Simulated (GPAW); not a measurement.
## Bands by layer and vacuum level of trilayer T-PtS2

Wanted: the bands by layer, the work function or ionisation potential, and valence spectra of trilayer T-PtS2. Spin–orbit coupling is left out of the bands unless a step names it.

Program: GPAW 26.7.0. Level of theory: DFT, PBEsol, PAW datasets of GPAW, plane waves, scalar-relativistic. Results are calculated unless marked as measured.

### Step 1. Starting point

The cell holds 9 atoms: 6 S and 3 Pt. Cell: a = 3.543 Å, b = 3.543 Å, c = 27.365 Å, α = 90.0°, β = 90.0°, γ = 120.0°. It derives from PtS2. How the cell was made: sheets cut from a layered crystal; 3 sheets. Regions: L1, 1 atom (1 S); L2, 1 atom (1 Pt); L3, 1 atom (1 S); mid, 3 atoms (2 S and 1 Pt); rest, 3 atoms (2 S and 1 Pt). Vacuum lies along c.

Structure file:

```xyz
9
Lattice="3.5432 0.0000 0.0000 -1.7716 3.0685 0.0000 0.0000 0.0000 27.3652" Properties=species:S:1:pos:R:3
S     0.0000    2.0457   19.8652
Pt    0.0000    0.0000   18.7214
S     1.7716    1.0228   17.5776
S     0.0000    2.0457   14.8264
Pt    0.0000    0.0000   13.6826
S     1.7716    1.0228   12.5388
S     0.0000    2.0457    9.7876
Pt    0.0000    0.0000    8.6438
S     1.7716    1.0228    7.5000
```

### Step 2. Relaxing the atoms

The cut or typed positions aren't at rest, and spectra shift with geometry, so the relaxation comes first.

Contents of run.py:

```python
import json
import numpy as np
from ase import Atoms
from ase.parallel import paropen
from gpaw import GPAW, PW, FermiDirac, Mixer, MixerDif, setup_paths
from ase.constraints import FixAtoms
from ase.optimize import BFGS

setup_paths.insert(0, '.')
atoms = Atoms(['S', 'Pt', 'S', 'S', 'Pt', 'S', 'S', 'Pt', 'S'],
              cell=[[3.5432, 0.0, 0.0], [-1.7716, 3.068501, 0.0], [0.0, 0.0, 27.365215]],
              scaled_positions=[[0.333333, 0.666667, 0.725929], [0.0, 0.0, 0.684132], [0.666667, 0.333333, 0.642334], [0.333333, 0.666667, 0.541798], [0.0, 0.0, 0.5], [0.666667, 0.333333, 0.458202], [0.333333, 0.666667, 0.357666], [0.0, 0.0, 0.315868], [0.666667, 0.333333, 0.274071]],
              pbc=(True, True, True))
params = dict(mode=PW(420),
              xc='PBEsol',
              kpts={'size': (6, 6, 1), 'gamma': True},
              occupations=FermiDirac(0.02),
              nbands=-9,
              maxiter=200,
              txt='gs.txt',
              mixer=Mixer(0.05, 8, 80))
atoms.calc = calc = GPAW(**params)
opt = BFGS(atoms, trajectory='relax.traj', logfile='relax.log')
done = opt.run(fmax=0.03, steps=45)
atoms.get_potential_energy()
ef = calc.get_fermi_level()
nk, ns = len(calc.get_ibz_k_points()), calc.get_number_of_spins()
out = dict(free=atoms.get_potential_energy(force_consistent=True), ef=ef, nel=calc.get_number_of_electrons(), cell=atoms.cell[:], frac=atoms.get_scaled_positions(wrap=False),
           eig=[[calc.get_eigenvalues(k, s) for k in range(nk)] for s in range(ns)], forces=atoms.get_forces(apply_constraint=False), done=bool(done))
out['v'] = calc.get_electrostatic_potential().mean(axis=(0, 1))
with paropen('out.json', 'w') as f:
    json.dump(out, f, default=lambda a: a.tolist())
```

The run is started by

```bash
$ gpaw-setup -f PBEsol S > setup.log
$ gpaw-setup -f PBEsol Pt > setup.log
$ OMP_NUM_THREADS=1 mpirun -n 4 gpaw python run.py > run.log
```

Numbers of over 12 decimals in the logs are rounded to 6 here.

Log:

```text
__  _  _
 | _ |_)|_||  |
 |__||  | ||/\| - 26.7.0

units:  Angstrom and eV
cores:  4
OpenMP: True

Versions:

Paths:

Git-hashes:

OMP_NUM_THREADS: 1

Environment variables:
  GPAW_CPUPY:          False
  GPAW_DEBUG:          False
  GPAW_MPI_BACKEND:    cgpaw
  GPAW_MPI_OPTIONS:    None
  GPAW_NO_C_EXTENSION: False
  GPAW_NO_GPU_MPI:     False
  GPAW_TRACE:          False
  GPAW_USE_GPUS:       False

Input parameters:
  mode=PW(ecut=420.0),
  kpts=MonkhorstPack(size=(6, 6, 1), gamma=True),
  maxiter=200,
  mixer=Pulay(name='pulay', nmaxold=8, beta=0.05, weight=80, sigma=0.015, g_ss=None),
  nbands=-9,
  occupations=Occupations(name='fermi-dirac', width=0.02, fixmagmom=False),
  xc=XC(name='PBEsol')

Diagonalizing LCAO Hamiltonian
Converting LCAO to pw mode

         S

       Pt   S

         S

       Pt   S

         S

       Pt
            S

Atoms  # Å, Bohr magnetons
|   | symbol |         x |        y |         z |    initial magnetic moments |
|---|--------|-----------|----------|-----------|-----------------------------|
| 0 |      S | -0.000002 | 2.045668 | 19.865203 | ( 0.0000,  0.0000,  0.0000) |
| 1 |     Pt |  0.000000 | 0.000000 | 18.721419 | ( 0.0000,  0.0000,  0.0000) |
| 2 |      S |  1.771602 | 1.022833 | 17.577608 | ( 0.0000,  0.0000,  0.0000) |
| 3 |      S | -0.000002 | 2.045668 | 14.826419 | ( 0.0000,  0.0000,  0.0000) |
| 4 |     Pt |  0.000000 | 0.000000 | 13.682607 | ( 0.0000,  0.0000,  0.0000) |
| 5 |      S |  1.771602 | 1.022833 | 12.538796 | ( 0.0000,  0.0000,  0.0000) |
| 6 |      S | -0.000002 | 2.045668 |  9.787607 | ( 0.0000,  0.0000,  0.0000) |
| 7 |     Pt |  0.000000 | 0.000000 |  8.643796 | ( 0.0000,  0.0000,  0.0000) |
| 8 |      S |  1.771602 | 1.022833 |  7.500012 | ( 0.0000,  0.0000,  0.0000) |

Unit cell  # Å
| periodic |         x |        y |         z |   lengths |     angles |
|----------|-----------|----------|-----------|-----------|------------|
|      yes |  3.543200 | 0.000000 |  0.000000 |  3.543200 |  90.000000 |
|      yes | -1.771600 | 3.068501 |  0.000000 |  3.543200 |  90.000000 |
|      yes |  0.000000 | 0.000000 | 27.365215 | 27.365215 | 120.000002 |

Number of symmetries: 2
Symmetry operations  # r_c * U_cc + t_c -> r_c
|   | kind |            matrix            |
|---|------|------------------------------|
| 0 |  E   |  1, 0, 0,  0, 1, 0,  0, 0, 1 |
| 1 |  i   | -1, 0, 0,  0,-1, 0,  0, 0,-1 |

BZ-sampling:
  Number of BZ points: 36
  Number of IBZ points: 20

  Monkhorst-Pack size: [6, 6, 1]
  Monkhorst-Pack shift: [0.083333, 0.083333, 0.0]

K-points  # in reciprocal-cell coordinates
|     |                                coordinates |     weight |
|-----|--------------------------------------------|------------|
|   0 | (  0.00000000,   0.00000000,   0.00000000) | 0.02777778 |
|   1 | (  0.00000000,   0.16666667,   0.00000000) | 0.05555556 |
|   2 | (  0.00000000,   0.33333333,   0.00000000) | 0.05555556 |
|   3 | (  0.00000000,   0.50000000,   0.00000000) | 0.02777778 |
|   4 | (  0.16666667,  -0.33333333,   0.00000000) | 0.05555556 |
|   5 | (  0.16666667,  -0.16666667,   0.00000000) | 0.05555556 |
|   6 | (  0.16666667,   0.00000000,   0.00000000) | 0.05555556 |
|   7 | (  0.16666667,   0.16666667,   0.00000000) | 0.05555556 |
|   8 | (  0.16666667,   0.33333333,   0.00000000) | 0.05555556 |
|   9 | (  0.16666667,   0.50000000,   0.00000000) | 0.05555556 |
| ... |                                            |            |
|  19 | (  0.50000000,   0.50000000,   0.00000000) | 0.02777778 |

Plane wave coefficients: 5839
Cutoff: 420.0 eV

Spin-components: 1 (collinear spins)
Bands:           51
Projectors:      48
Spin-degeneracy: 2
Datatype:        complex128

  Storage: CPU
  Wave functions: 94_411_200 bytes (23_602_800 per core)
  Projectors: 53_684_800 bytes (13_421_200 per core)

Parallelization:
  kpt:    4
  domain: 1
  band:   1

Density:
  Valence electrons: 84.0
  Components: 1
  Grid points: [ 18  18 135]
  Charge: 0.0  # |e|

Potential:
  Grid points: [ 18  18 135]

species:
  S:
    name:    Sulfur
    Z:       16.0
    valence: 6
    core:    10
    charge:  0.0  # [|e|]
    compensation charges:
      type: gauss
      rc: 0.24  # [Å]
      lmax: 2
    cutoffs:
      filter: 1.77  # [Å]
      core: 1.66  # [Å]
    projectors
    | kind |    occ | energy [eV] | rcut [Å] |
    |------|--------|-------------|----------|
    |   3s |  2.000 |     -17.192 |    0.974 |
    |   3p |  4.000 |      -6.978 |    0.979 |
    |    s |        |      10.020 |    0.974 |
    |    p |        |      20.234 |    0.979 |
    |    d |        |       0.000 |    0.900 |

    Using partial waves for S as LCAO basis

  Pt:
    name:    Platinum
    Z:       78.0
    valence: 16
    core:    62
    charge:  0.0  # [|e|]
    compensation charges:
      type: gauss
      rc: 0.41  # [Å]
      lmax: 2
    cutoffs:
      filter: 2.26  # [Å]
      core: 2.26  # [Å]
    projectors
    | kind |    occ | energy [eV] | rcut [Å] |
    |------|--------|-------------|----------|
    |   6s |  1.000 |      -5.666 |    1.307 |
    |   5p |  6.000 |     -56.073 |    1.371 |
    |   6p |  0.000 |      -0.783 |    1.371 |
    |   5d |  9.000 |      -6.179 |    1.307 |
    |    s |        |      21.545 |    1.307 |
    |    d |        |      21.032 |    1.307 |

    Using partial waves for Pt as LCAO basis

Reference energy: -1565747.968982  # eV

eigensolver:
  PPCG
  Converge bands: occupied
  niter=2

density mixing:
  Pulay-Mixer
  Linear mixing parameters: 0.05
  Old densities: 8
  Fourier metric: weight=80, sigma=0.015

occupation numbers:
  Fermi-Dirac:
    width: 0.0200  # eV

poisson solver:
  ecut: 3360.0  # eV

xc functional:
  name: PBEsol with 2 nearest neighbor stencil

Initialization done in: 2.266 s

convergence criteria:
- Maximum [total energy] change in last 3 cyles: 0.0005 eV / valence electron
- Maximum integral of absolute [dens]ity change: 0.0001 electrons / valence electron
- Maximum integral of absolute [eigenst]ate change: 4e-08 eV^2 / valence electron
maximum number of iterations: 200

SCF iterations
|iter     |     time |      energy | eigst |  dens |
|---------|----------|-------------|-------|-------|
|iter:   1|       0s |  -55.718344 | +0.48 |       |
|iter:   2|       2s |  -54.388820 | -0.98 | -1.05 |
|iter:   3|       3s |  -51.696395 | -0.88 | -1.13 |
|iter:   4|       5s |  -51.646685 | -1.79 | -1.43 |
|iter:   5|       6s |  -51.381860 | -1.73 | -1.54 |
|iter:   6|       8s |  -51.389639 | -3.06 | -1.95 |
|iter:   7|      10s |  -51.368720c| -3.48 | -1.91 |
[...]
Extrapolated:    -51.552441

dipole moment: (-6.145545, -10.644396, 0.004446)  # |e|*Ang

Fermi level: 1.901
Eigenvalues  # (at kpt = [0.000, 0.000, 0.000])
| band index |      eig [eV] | occ [0-2] |
|------------|---------------|-----------|
[...]
|        ... |               |           |
[...]
Gap: 0.992 eV
Transition (v -> c):
  (s=0, k=6, n=41, [0.17, 0.00, 0.00]) -> (s=0, k=14, n=42, [0.33, 0.33, 0.00])
Direct/indirect transitions are different
Direct gap: 1.335 eV
Transition at: (s=0, k=6, n=41, [0.17, 0.00, 0.00])

Forces  # eV/Ang
|        x |        y |        z |
|----------|----------|----------|
[...]
Force computation time: 0.246  # s

         S

       Pt   S

         S

       Pt   S

         S

       Pt
            S

Atoms  # Å, Bohr magnetons
|   | symbol |         x |         y |         z |    initial magnetic moments |
|---|--------|-----------|-----------|-----------|-----------------------------|
[...]
| 1 |     Pt | -0.000000 |  0.000000 | 18.713637 | ( 0.0000,  0.0000,  0.0000) |
[...]
| 4 |     Pt |  0.000000 | -0.000000 | 13.682607 | ( 0.0000,  0.0000,  0.0000) |
[...]
| 6 |      S |  0.000000 |  2.045659 |  9.855724 | ( 0.0000,  0.0000,  0.0000) |
| 7 |     Pt |  0.000000 | -0.000000 |  8.651578 | ( 0.0000,  0.0000,  0.0000) |
| 8 |      S |  1.771600 |  1.022840 |  7.425952 | ( 0.0000,  0.0000,  0.0000) |

Unit cell  # Å
| periodic |         x |        y |         z |   lengths |     angles |
|----------|-----------|----------|-----------|-----------|------------|
|      yes |  3.543200 | 0.000000 |  0.000000 |  3.543200 |  90.000000 |
|      yes | -1.771600 | 3.068501 |  0.000000 |  3.543200 |  90.000000 |
|      yes |  0.000000 | 0.000000 | 27.365215 | 27.365215 | 120.000002 |

Initialization done in: 0.371 s

convergence criteria:
- Maximum [total energy] change in last 3 cyles: 0.0005 eV / valence electron
- Maximum integral of absolute [dens]ity change: 0.0001 electrons / valence electron
- Maximum integral of absolute [eigenst]ate change: 4e-08 eV^2 / valence electron
maximum number of iterations: 200

SCF iterations
|iter     |     time |      energy | eigst |  dens |
|---------|----------|-------------|-------|-------|
|iter:   1|      78s |  -51.552773c| -4.99 |       |
|iter:   2|      79s |  -51.552648c| -5.78 | -3.43 |
|iter:   3|      81s |  -51.552622c| -5.79 | -3.73 |
|iter:   4|      83s |  -51.552616c| -6.77 | -4.00c|
|iter:   5|      84s |  -51.552616c| -6.77 | -4.17c|
|iter:   6|      86s |  -51.552615c| -7.33 | -4.38c|
|iter:   7|      87s |  -51.552614c| -7.75c| -4.58c|

Converged in 7 steps
SCF loop duration: 10.215 s (1.459 s/step)
Energy contributions relative to reference atoms: (reference = -1565747.968982)

Energy contributions:
  Kinetic:          -2.854811
  Coulomb:          -5.419978
  Zero:             -1.296817
  External:          0.000000
  Xc:              -41.981009
  Entropy:          -0.000000
  Spinorbit:         0.000000
  ----------------------------
  Free energy:     -51.552614
  Extrapolated:    -51.552614

dipole moment: (-6.145792, -10.644823, 0.000006)  # |e|*Ang

Fermi level: 1.901
Eigenvalues  # (at kpt = [0.000, 0.000, 0.000])
| band index |      eig [eV] | occ [0-2] |
|------------|---------------|-----------|
[...]
|        ... |               |           |
[...]
Gap: 0.993 eV
Transition (v -> c):
  (s=0, k=6, n=41, [0.17, 0.00, 0.00]) -> (s=0, k=14, n=42, [0.33, 0.33, 0.00])
Direct/indirect transitions are different
Direct gap: 1.335 eV
Transition at: (s=0, k=6, n=41, [0.17, 0.00, 0.00])

Forces  # eV/Ang
|        x |        y |        z |
|----------|----------|----------|
[...]
Force computation time: 0.223  # s

         S

       Pt   S

         S

       Pt   S

         S

       Pt
            S

Atoms  # Å, Bohr magnetons
|   | symbol |         x |         y |         z |    initial magnetic moments |
|---|--------|-----------|-----------|-----------|-----------------------------|
| 0 |      S | -0.000000 |  2.045659 | 19.938408 | ( 0.0000,  0.0000,  0.0000) |
| 1 |     Pt | -0.000000 |  0.000001 | 18.714933 | ( 0.0000,  0.0000,  0.0000) |
| 2 |      S |  1.771600 |  1.022844 | 17.507617 | ( 0.0000,  0.0000,  0.0000) |
| 3 |      S |  0.000000 |  2.045658 | 14.898726 | ( 0.0000,  0.0000,  0.0000) |
| 4 |     Pt |  0.000000 | -0.000000 | 13.682607 | ( 0.0000,  0.0000,  0.0000) |
| 5 |      S |  1.771600 |  1.022843 | 12.466489 | ( 0.0000,  0.0000,  0.0000) |
| 6 |      S |  0.000000 |  2.045657 |  9.857598 | ( 0.0000,  0.0000,  0.0000) |
| 7 |     Pt |  0.000000 | -0.000001 |  8.650282 | ( 0.0000,  0.0000,  0.0000) |
| 8 |      S |  1.771600 |  1.022842 |  7.426807 | ( 0.0000,  0.0000,  0.0000) |

Unit cell  # Å
| periodic |         x |        y |         z |   lengths |     angles |
|----------|-----------|----------|-----------|-----------|------------|
|      yes |  3.543200 | 0.000000 |  0.000000 |  3.543200 |  90.000000 |
|      yes | -1.771600 | 3.068501 |  0.000000 |  3.543200 |  90.000000 |
|      yes |  0.000000 | 0.000000 | 27.365215 | 27.365215 | 120.000002 |

Initialization done in: 0.366 s

convergence criteria:
- Maximum [total energy] change in last 3 cyles: 0.0005 eV / valence electron
- Maximum integral of absolute [dens]ity change: 0.0001 electrons / valence electron
- Maximum integral of absolute [eigenst]ate change: 4e-08 eV^2 / valence electron
maximum number of iterations: 200

SCF iterations
|iter     |     time |      energy | eigst |  dens |
|---------|----------|-------------|-------|-------|
|iter:   1|      89s |  -51.554512c| -4.17 |       |
|iter:   2|      90s |  -51.553046c| -4.80 | -2.92 |
|iter:   3|      92s |  -51.552779c| -4.72 | -3.29 |
|iter:   4|      93s |  -51.552765c| -6.07 | -3.73 |
|iter:   5|      95s |  -51.552760c| -6.07 | -3.84 |
|iter:   6|      97s |  -51.552749c| -6.38 | -3.99 |
|iter:   7|      98s |  -51.552749c| -7.27 | -4.31c|
|iter:   8|     100s |  -51.552748c| -7.31 | -4.42c|
|iter:   9|     101s |  -51.552748c| -7.62c| -4.73c|

Converged in 9 steps
SCF loop duration: 13.428 s (1.492 s/step)
Energy contributions relative to reference atoms: (reference = -1565747.968982)

Energy contributions:
  Kinetic:          -3.046083
  Coulomb:          -5.260491
  Zero:             -1.296191
  External:          0.000000
  Xc:              -41.949983
  Entropy:          -0.000000
  Spinorbit:         0.000000
  ----------------------------
  Free energy:     -51.552748
  Extrapolated:    -51.552748

dipole moment: (-6.145526, -10.644363, 0.001729)  # |e|*Ang

Fermi level: 1.901
Eigenvalues  # (at kpt = [0.000, 0.000, 0.000])
| band index |      eig [eV] | occ [0-2] |
|------------|---------------|-----------|
[...]
|        ... |               |           |
[...]
|         43 |         3.733 |     0.000 |
|         44 |         3.971 |     0.000 |
|         45 |         3.971 |     0.000 |
|         46 |         4.156 |     0.000 |
|         47 |         4.156 |     0.000 |
|         48 |         6.101 |     0.000 |
|         49 |         6.306 |     0.000 |
|         50 |         6.595 |     0.000 |

Gap: 0.993 eV
Transition (v -> c):
  (s=0, k=6, n=41, [0.17, 0.00, 0.00]) -> (s=0, k=14, n=42, [0.33, 0.33, 0.00])
Direct/indirect transitions are different
Direct gap: 1.336 eV
Transition at: (s=0, k=6, n=41, [0.17, 0.00, 0.00])

Forces  # eV/Ang
|        x |        y |        z |
|----------|----------|----------|
[...]
|  0.00000 | -0.00000 | -0.01646 |  # Pt   1
| -0.00000 |  0.00003 |  0.00275 |  # S    2
| -0.00000 | -0.00002 | -0.00138 |  # S    3
|  0.00000 |  0.00000 |  0.00000 |  # Pt   4
|  0.00000 |  0.00002 |  0.00138 |  # S    5
|  0.00000 | -0.00003 | -0.00275 |  # S    6
| -0.00000 |  0.00000 |  0.01646 |  # Pt   7
|  0.00000 |  0.00001 |  0.00553 |  # S    8

Force computation time: 0.220  # s
```

Elapsed: 1.8 min, on 4 MPI ranks of AMD EPYC 9R45, shared host; 7.1 min of CPU time.

Relaxation path:

```
step  energy less that of the first step (eV)  largest force (eV/Å)
   1                                   0.0000                1.0185
   2                                  -0.0728                0.8189
   3                                  -0.2052                0.0578
   4                                  -0.2054                0.0331
   5                                  -0.2055                0.0165
```

The atoms that moved most (Å):

```csv
atom,dx,dy,dz,length
S1,0.000,0.000,0.073,0.073
S9,0.000,0.000,-0.073,0.073
S6,0.000,0.000,-0.072,0.072
S4,0.000,0.000,0.072,0.072
S7,0.000,0.000,0.070,0.070
S3,0.000,0.000,-0.070,0.070
Pt2,0.000,0.000,-0.006,0.006
Pt8,0.000,0.000,0.006,0.006
```

The relaxed structure:

```xyz
9
Lattice="3.5432 0.0000 0.0000 -1.7716 3.0685 0.0000 0.0000 0.0000 27.3652" Properties=species:S:1:pos:R:3
S     0.0000    2.0457   19.9384
Pt    0.0000    0.0000   18.7149
S     1.7716    1.0228   17.5076
S     0.0000    2.0457   14.8987
Pt    0.0000    0.0000   13.6826
S     1.7716    1.0228   12.4665
S     0.0000    2.0457    9.8576
Pt    0.0000    0.0000    8.6503
S     1.7716    1.0228    7.4268
```

A gap read on the k-mesh alone can miss the band edges.

This step gave:

```
free energy                                                         : -51.5527 eV
Fermi energy                                                        : 1.901 eV
gap on the k-mesh                                                   : 0.9931 eV
ionisation potential, upper face                                    : 5.649 eV
upper vacuum level less the lowest empty level (Kohn–Sham affinity) : 4.655 eV
ionisation potential, lower face                                    : 5.649 eV
```

The relaxation ends 23 meV an atom lower, with a reported largest force of 0.016 eV/Å.

(Part 1 of 3 ends here.)

[Logs are printed without paths, hosts, clocks, repeated set-up lines and the standing remarks that a program may print on its own settings, such as how far it seeks lower states.]

[Hosts, paths, dates, database ids (printed as entryN), source tags and the programs' standing remarks are cut or masked in the printed files.]

[Maps of the electrostatic potential energy from the unnamed code leave out the sawtooth potential of an applied field or a dipole correction, so their vacuum need not be flat; work functions include it.]
